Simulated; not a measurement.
The system is MnS2 monolayer, relaxed.

The cell holds 3 atoms: 1 Mn and 2 S. Its edges and angles: a = 3.362 Å, b = 3.362 Å, c = 17.614 Å, α = 90.0°, β = 90.0°, γ = 120.0°. It derives from MnS2. Relaxed from a cell built as: one layer cut from the bulk crystal, unrelaxed, 15 A of vacuum. Vacuum lies along c.

```xyz
3
Lattice="3.3622 0.0000 0.0000 -1.6811 2.9117 0.0000 0.0000 0.0000 17.6141" Properties=species:S:1:pos:R:3
Mn    0.0000    0.0000    8.8071
S     0.0000    1.9411   10.1125
S     1.6811    0.9706    7.5017
```

Computed with an electronic-structure code: PBEsol with U = 2.4 eV on Mn d; plane-wave spin-polarised DFT, collinear, PAW, self-consistent single point; PAW set soft_1. Settings: cutoff 420 eV, 10×10×1 k-mesh, Fermi-Dirac occupations, smearing width 0.1 eV, initial order ferro +, supercell matrix ([1, 0, 0], [0, 1, 0], [0, 0, 1]), start orbitals atoms, PAW set soft 1, starting moments 4.5 0 0 μB. The run is spin-polarised. Functional: PBEsol with U = 2.4 eV on Mn d.

Predict the site moment.

The site moments add up to 2.84 μB, near the cell's 3.00 μB; the rest lies between the atoms. Symmetry leaves 2 kinds of site among the 3 atoms, and equivalent atoms carry values of equal size. Of the site moment by atom, the largest in size is 3.13 μB, on Mn1.

Site moment by atom:

| atom | site moment (μB) |
| --- | --- |
| Mn1 | 3.13 |
| S2 | -0.15 |
| S3 | -0.15 |

Cost of the run (SCF, PBEsol+U, spin-polarised, MnS2, 3 atoms, k-mesh 10×10×1, cutoff 420 eV): 2.4 s of wall time on 4 threads of Arm Neoverse V1, shared host.

[Logs and program files are shortened in this print: banners, set-up blocks, solver, clock and traceback lines can be left out without a mark of their own.]

[Logs are printed without paths, hosts, clocks, repeated set-up lines and the standing remarks that a program may print on its own settings, such as how far it seeks lower states.]

[Hosts, paths, dates, database ids (printed as entryN), source tags and the programs' standing remarks are cut or masked in the printed files.]

[Where a cell is said to come from a database of computed structures, the database is the Materials Project.]
